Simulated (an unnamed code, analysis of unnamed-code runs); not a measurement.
# Does V_Cd go to the (001) surface of CaCd2P2?, part 2 of 3

How does the energy of V_Cd change with depth under the (001) face of CaCd2P2? Model: a cell of 40 host atoms with 1 Cd taken out, a symmetric slab with vacuum.

unnamed code; plane-wave PAW DFT, PBEsol; a slab with vacuum, neutral defects.

So far. Step 2 (The clean slab): On a dense mesh the slab's energy differs by 17 meV an atom, so the supercells take one more k-point along each vector. Step 3 (Does the supercell reconstruct?): Atoms end at most 0.03 Å from the small cell's positions, so the small cell's structure is at least a local minimum.

### 4. The defect, layer by layer

Level of this step: plane-wave PAW DFT, PBEsol, periodic cell with vacuum; relaxation of a neutral defect in a slab (unnamed code).

Each layer's defect is relaxed from random displacements, at more than one total moment, because the electrons or holes left behind may pair or not. Layer 1 is shown in full.

Contents of layer1_M0.relax/input.yaml:

```yaml
crystal:
  lattice:
    - [8.584614, 0.0, 0.0]
    - [-4.292306, 7.434494, 0.0]
    - [0.0, 0.0, 25.0]
  atoms:
    - { symbol: Ca, position: [0.00042491, 0.00060264, 0.36301845] }
    - { symbol: Ca, position: [0.00052591, 0.00065616, 0.63729805] }
    - { symbol: Cd, position: [0.33381797, 0.16733327, 0.27226515] }
    - { symbol: Cd, position: [0.16713344, 0.33395911, 0.46165805] }
    - { symbol: Cd, position: [0.33381731, 0.16730851, 0.53860909] }
    - { symbol: P, position: [0.16711254, 0.33396721, 0.29336959] }
    - { symbol: P, position: [0.33381657, 0.16730043, 0.42839532] }
    - { symbol: P, position: [0.16714857, 0.33396375, 0.57186679] }
    - { symbol: P, position: [0.3338088, 0.16730607, 0.70696919] }
    - { symbol: Ca, position: [0.00046412, 0.50065504, 0.36300486] }
    - { symbol: Ca, position: [0.00049944, 0.50065613, 0.63730353] }
    - { symbol: Cd, position: [0.3337598, 0.66728109, 0.27223676] }
    - { symbol: Cd, position: [0.16712692, 0.8339656, 0.46167026] }
    - { symbol: Cd, position: [0.33377893, 0.66730299, 0.53862691] }
    - { symbol: Cd, position: [0.16710595, 0.83397002, 0.72809061] }
    - { symbol: P, position: [0.16712376, 0.83397525, 0.29333867] }
    - { symbol: P, position: [0.33380168, 0.66730055, 0.42840554] }
    - { symbol: P, position: [0.16715856, 0.8339938, 0.57188359] }
    - { symbol: P, position: [0.33380191, 0.66732228, 0.70696911] }
    - { symbol: Ca, position: [0.50046119, 0.00060114, 0.36300802] }
    - { symbol: Ca, position: [0.50043297, 0.00063301, 0.6373212] }
    - { symbol: Cd, position: [0.83379223, 0.16732477, 0.27223383] }
    - { symbol: Cd, position: [0.66716097, 0.33395997, 0.46167891] }
    - { symbol: Cd, position: [0.83381179, 0.16728825, 0.53864586] }
    - { symbol: Cd, position: [0.66716118, 0.33398027, 0.72808096] }
    - { symbol: P, position: [0.66715427, 0.33400372, 0.29337398] }
    - { symbol: P, position: [0.83379677, 0.16727679, 0.42841166] }
    - { symbol: P, position: [0.66713997, 0.33396382, 0.57188128] }
    - { symbol: P, position: [0.83383156, 0.16733334, 0.7069215] }
    - { symbol: Ca, position: [0.50048636, 0.50067469, 0.36299651] }
    - { symbol: Ca, position: [0.50044816, 0.50062083, 0.6372961] }
    - { symbol: Cd, position: [0.83378797, 0.66733129, 0.27223792] }
    - { symbol: Cd, position: [0.6671214, 0.83394324, 0.46169715] }
    - { symbol: Cd, position: [0.83382222, 0.66731822, 0.5386506] }
    - { symbol: Cd, position: [0.66717426, 0.83400703, 0.72805226] }
    - { symbol: P, position: [0.66710679, 0.83398322, 0.2933427] }
    - { symbol: P, position: [0.83379481, 0.66728725, 0.42841305] }
    - { symbol: P, position: [0.6671202, 0.83395771, 0.57189454] }
    - { symbol: P, position: [0.83380701, 0.66730286, 0.70696101] }
basis:
  ecutwfc: 420
  xc_grid: 2
hamiltonian:
  xc: pbesol
kpoints:
  mp_grid: { grid: [3, 3, 1] }
scf:
  occupations: { method: fermi_dirac, width: 0.01 }
  max_iter: 80
output:
  forces: true
relax:
  f_tol: 0.03
  max_steps: 90
  random_displacement: { amplitude: 0.05, seed: 1421 }
```

Command:

```sh
> dft run input.yaml --threads 8 --pin off --max-ram 18841MiB --backend cpu --events-out ev --progress --plain --runs-dir out
```

Numbers of over 12 decimals in the logs are rounded to 6 here.

What it wrote:

```text
[...]
Crystal: 39 atoms, lattice volume = 1595.557 Å³
Basis set: ecut = 420 eV, 31229 PW (Γ), exchange–correlation on 120×120×360 points (8 copies of the dense FFT grid, shifted against one another)
Bands: 276, of which v1, the nominal top of the filled ones, is band 230 counted from 1 (229 counted from 0)
Symmetry: 1 space group operations
k-points: 5 of 9 (time reversal used)
[...]
SCF iter   1: F=—  HF=-148968.312582 eV  |F-HF|=—  |Δ(HF+E_count)|=         —  Δρ=4.36e-3  dr2=5.03e-1  ethr=1.77e-3  ⟨swp⟩=10.2  Hψ=7066  notcnv=0  defer=148
[...]
SCF iter   8: F=-148968.183783 eV  HF=-148968.183789 eV  |F-HF|=5.74e-6  |Δ(HF+E_count)|=   9.03e-6  Δρ=1.19e-5  dr2=9.48e-6  ethr=4.89e-9  ⟨swp⟩=4.4  Hψ=4045  notcnv=0
SCF 1 converged in 8 iterations: F = -148968.183783 eV  dr2 = 9.48e-6
[...]
relax step   1: F+E_penalty+E_count = -148968.18378288 eV  Δ(F+E_penalty+E_count) = +0.000e0 eV  max|allowed force component| = 6.568e-1 eV/Å  Δτ_max = 0.0000 Å  (8 SCF iters, dr2 threshold 2.25e-5 eV, accepted)
[...]
relax step   2: F+E_penalty+E_count = -148968.49731798 eV  Δ(F+E_penalty+E_count) = -3.135e-1 eV  max|allowed force component| = 1.490e-1 eV/Å  Δτ_max = 0.1509 Å  (7 SCF iters, dr2 threshold 2.70e-5 eV, accepted)
[...]
relax step   4: F+E_penalty+E_count = -148968.53066298 eV  Δ(F+E_penalty+E_count) = -1.138e-2 eV  max|allowed force component| = 1.896e-2 eV/Å  Δτ_max = 0.0690 Å  (8 SCF iters, dr2 threshold 1.31e-6 eV, accepted)
[...]
relax step   5: F+E_penalty+E_count = -148968.53066331 eV  Δ(F+E_penalty+E_count) = -3.258e-7 eV  max|allowed force component| = 1.905e-2 eV/Å  Δτ_max = 0.0000 Å  (4 SCF iters, accepted)
SCF converged after 4 iterations
Free energy (F): -148968.530663 eV
[...]
Internal energy: -148968.527316 eV  (E = F + TS)
E sigma→0 (E₀):  -148968.528990 eV
Entropy (-TS):   -0.003347 eV (-0.086 meV/atom)
Fermi energy:    2.879572 eV
[...]
--- Forces (eV/Å), atoms counted from 1 ---
  atom   1  Ca     0.00012042    -0.00610254     0.00991617
  atom   2  Ca     0.00092882     0.00211521    -0.00446460
  atom   3  Cd    -0.00357020    -0.00018868    -0.00099090
  atom   4  Cd     0.00068256     0.00036170     0.00646391
  atom   5  Cd     0.00158284    -0.00048174    -0.00047233
  atom   6  P      0.00006196     0.00090785    -0.00079403
  atom   7  P      0.00085040    -0.00058831    -0.00942037
  atom   8  P     -0.00039147    -0.00034811    -0.00746239
  atom   9  P      0.00107820    -0.00271643     0.00282657
  atom  10  Ca    -0.00355722     0.00286838     0.00815784
  atom  11  Ca     0.00181989    -0.00096997    -0.00604718
  atom  12  Cd    -0.00289142     0.00122719     0.00191821
  atom  13  Cd     0.00111742    -0.00075421    -0.00077162
  atom  14  Cd    -0.00040769     0.00214980     0.00043260
[...]
atom  35  Cd     0.00571116    -0.00533127     0.00453179
  atom  36  P      0.00159062     0.00063936    -0.00025852
  atom  37  P     -0.00067005     0.00004133    -0.01905316
  atom  38  P     -0.00168366     0.00234792    -0.00155289
  atom  39  P      0.00023900    -0.00030362     0.00840071
  max |Σ_I F_I| component: 4.04e-5 eV/Å
--- Relaxed structure (5 steps of the walk, 5 accepted, 0 SCFs on fresh bases) ---
  F+E_penalty+E_count = -148968.53066331 eV   max|allowed force component| = 1.905e-2 eV/Å
  atoms:
    - { symbol: Ca, position: [0.001135, 0.001398, 0.363304] }
    - { symbol: Ca, position: [0.006808, 0.013129, 0.641341] }
    - { symbol: Cd, position: [0.334713, 0.168100, 0.271706] }
    - { symbol: Cd, position: [0.167746, 0.334838, 0.461531] }
    - { symbol: Cd, position: [0.334427, 0.168122, 0.539205] }
    - { symbol: P, position: [0.167944, 0.334803, 0.292789] }
    - { symbol: P, position: [0.334752, 0.167913, 0.428231] }
    - { symbol: P, position: [0.167697, 0.334829, 0.570819] }
    - { symbol: P, position: [0.336090, 0.166453, 0.705239] }
    - { symbol: Ca, position: [0.001104, 0.501601, 0.363331] }
    - { symbol: Ca, position: [0.006832, 0.495647, 0.641353] }
    - { symbol: Cd, position: [0.334645, 0.668159, 0.271662] }
    - { symbol: Cd, position: [0.166000, 0.834030, 0.462687] }
    - { symbol: Cd, position: [0.334402, 0.668243, 0.539177] }
    - { symbol: Cd, position: [0.174093, 0.838005, 0.728020] }
    - { symbol: P, position: [0.168032, 0.834870, 0.292736] }
    - { symbol: P, position: [0.334725, 0.668772, 0.428232] }
    - { symbol: P, position: [0.166642, 0.834311, 0.571953] }
    - { symbol: P, position: [0.336017, 0.671589, 0.705229] }
    - { symbol: Ca, position: [0.501227, 0.001538, 0.363511] }
    - { symbol: Ca, position: [0.501086, 0.001491, 0.635120] }
    - { symbol: Cd, position: [0.834647, 0.168164, 0.271677] }
    - { symbol: Cd, position: [0.668625, 0.336670, 0.462671] }
    - { symbol: Cd, position: [0.834274, 0.168097, 0.539161] }
    - { symbol: Cd, position: [0.664485, 0.328380, 0.728003] }
    - { symbol: P, position: [0.667848, 0.334683, 0.292764] }
    - { symbol: P, position: [0.833862, 0.167909, 0.428221] }
    - { symbol: P, position: [0.668266, 0.335927, 0.571936] }
    - { symbol: P, position: [0.830971, 0.166440, 0.705261] }
    - { symbol: Ca, position: [0.501317, 0.501578, 0.363303] }
    - { symbol: Ca, position: [0.489418, 0.495690, 0.641321] }
    - { symbol: Cd, position: [0.834614, 0.668131, 0.271904] }
    - { symbol: Cd, position: [0.668622, 0.833961, 0.462649] }
    - { symbol: Cd, position: [0.834383, 0.668208, 0.540403] }
    - { symbol: Cd, position: [0.664439, 0.838050, 0.728031] }
    - { symbol: P, position: [0.667819, 0.834899, 0.292742] }
    - { symbol: P, position: [0.834485, 0.668216, 0.427517] }
    - { symbol: P, position: [0.668216, 0.834276, 0.571934] }
    - { symbol: P, position: [0.834327, 0.668166, 0.709771] }
```

Elapsed: 3.3 min, on 8 threads of Arm Neoverse V1, shared host; peak memory 8.4 GiB; 26 min of CPU time.

The steps of the relaxation:

| step | energy less that of the first step (eV) | largest force component (eV/Å) |
| --- | --- | --- |
| 1 | 0.0000 | 0.6568 |
| 2 | -0.3135 | 0.1490 |
| 3 | -0.3355 | 0.1446 |
| 4 | -0.3469 | 0.0190 |
| 5 | -0.3469 | 0.0191 |

The atoms that moved most (Å, from the sites as typed, ahead of the random displacement, the mean shift of all atoms taken out):

| atom | dx | dy | dz | length |
| --- | --- | --- | --- | --- |
| Ca2 | -0.001 | 0.086 | 0.096 | 0.129 |
| Ca31 | -0.075 | -0.043 | 0.095 | 0.129 |
| Ca11 | 0.074 | -0.044 | 0.096 | 0.129 |
| P39 | -0.001 | 0.000 | 0.065 | 0.065 |
| Ca21 | 0.000 | 0.000 | -0.060 | 0.060 |
| P19 | -0.001 | 0.025 | -0.049 | 0.055 |
| P9 | 0.021 | -0.013 | -0.049 | 0.055 |
| P29 | -0.023 | -0.013 | -0.047 | 0.054 |

The relaxed structure:

```xyz
39
Lattice="8.5846 0.0000 0.0000 -4.2923 7.4345 0.0000 0.0000 0.0000 25.0000" Properties=species:S:1:pos:R:3
Ca    0.0037    0.0104    9.0826
Ca    0.0021    0.0976   16.0335
Cd    2.1518    1.2497    6.7926
Cd    0.0028    2.4894   11.5383
Cd    2.1493    1.2499   13.4801
P     0.0047    2.4891    7.3197
P     2.1530    1.2483   10.7058
P     0.0024    2.4893   14.2705
P     2.1707    1.2375   17.6310
Ca   -2.1435    3.7292    9.0833
Ca   -2.0688    3.6849   16.0338
Cd    0.0049    4.9674    6.7916
Cd   -2.1549    6.2006   11.5672
Cd    0.0024    4.9681   13.4794
Cd   -2.1025    6.2301   18.2005
P    -2.1410    6.2068    7.3184
P     0.0029    4.9720   10.7058
P    -2.1506    6.2027   14.2988
P     0.0019    4.9929   17.6307
Ca    4.2962    0.0114    9.0878
Ca    4.2952    0.0111   15.8780
Cd    6.4433    1.2502    6.7919
Cd    4.2948    2.5030   11.5668
Cd    6.4404    1.2497   13.4790
Cd    4.2948    2.4413   18.2001
P     4.2967    2.4882    7.3191
P     6.4377    1.2483   10.7055
P     4.2949    2.4975   14.2984
P     6.4192    1.2374   17.6315
Ca    2.1507    3.7290    9.0826
Ca    2.0738    3.6852   16.0330
Cd    4.2970    4.9672    6.7976
Cd    2.1602    6.2001   11.5662
Cd    4.2947    4.9678   13.5101
Cd    2.1068    6.2305   18.2008
P     2.1493    6.2071    7.3185
P     4.2955    4.9678   10.6879
P     2.1554    6.2024   14.2983
P     4.2944    4.9675   17.7443
```

The atoms nearest to the centre after the run:

| atom | distance (Å) |
| --- | --- |
| P29 | 2.564 |
| P9 | 2.566 |
| P19 | 2.574 |
| Ca2 | 3.224 |
| Ca11 | 3.230 |
| Ca31 | 3.232 |
| P8 | 3.931 |
| Cd35 | 4.287 |
| Cd15 | 4.288 |
| Cd25 | 4.291 |

All relaxations:

| layer | depth (Å) | moment (μB) | outcome | structures computed | largest displacement from the input (Å) | time |
| --- | --- | --- | --- | --- | --- | --- |
| 1 | 0.00 | 0 | converged | 5 | 0.13 | 3.3 min |
| 1 | 0.00 | 2 | converged | 5 | 0.14 | 8.9 min |
| 2 | 4.74 | 0 | converged | 5 | 0.21 | 4 min |
| 2 | 4.74 | 2 | converged | 4 | 0.18 | 7.2 min |

The relaxation ends 8.9 meV an atom lower than the displaced start, with a largest force component of 0.019 eV/Å.

(Continued in part 3 of 3.)

[Logs are printed without paths, hosts, clocks, repeated set-up lines and the standing remarks that a program may print on its own settings, such as how far it seeks lower states.]

[Hosts, paths, dates, database ids (printed as entryN), source tags and the programs' standing remarks are cut or masked in the printed files.]

[Maps of the electrostatic potential energy from the unnamed code leave out the sawtooth potential of an applied field or a dipole correction, so their vacuum need not be flat.]
